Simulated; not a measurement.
Computed results, one entry a study.

```
Lattice dynamics of RbNO3 (R32)
1.0
     2.86674    1.65511    3.46580
    -2.86674    1.65511    3.46580
     0.00000   -3.31022    3.46580
Rb N O
1 1 3
Direct
  0.50000 0.50000 0.50000
  0.00000 0.00000 0.00000
  0.00000 0.78060 0.21940
  0.21940 0.00000 0.78060
  0.78060 0.21940 0.00000
# method: DFT PBEsol, scalar-relativistic, plane waves, norm-conserving pseudopotentials
# program: unnamed code
# settings of one run: cutoff 1142.88 eV, 6×6×6 k-mesh, fixed occupations
# cost: 4 runs, 22 min in all on 4 threads of Arm Neoverse N1, shared host (the runs of this entry)
# notes: With the macroscopic field of the longitudinal modes the top of the zone-centre spectrum lies at 1429 cm⁻¹, against 1351 cm⁻¹ without it. Averaged over orientations, the strongest Raman line at 532 nm and 300 K is at 74 cm⁻¹, among the modes without the field; their longitudinal partners can be Raman active too. These are harmonic frequencies at zero temperature: anharmonic shifts, linewidths and thermal expansion are left out.
# space group after relaxation (within 0.01 Å): R32
# volume per atom: 19.7 Å³
# gap on the k-mesh: 3.05 eV
# highest optical mode at the zone centre (no LO-TO term): 1351 cm⁻¹
# top of the zone-centre spectrum with the field: 1429 cm⁻¹
# lowest optical zone-centre mode: -49.1 cm⁻¹
# mean high-frequency dielectric constant: 2.06
# largest Born charge (third of the trace): 1.91 e
# imaginary modes at Γ (the only wavevector solved): yes
```

[Logs are printed without paths, hosts, clocks, repeated set-up lines and the standing remarks that a program may print on its own settings, such as how far it seeks lower states.]

[Hosts, paths, dates, database ids (printed as entryN), source tags and the programs' standing remarks are cut or masked in the printed files.]
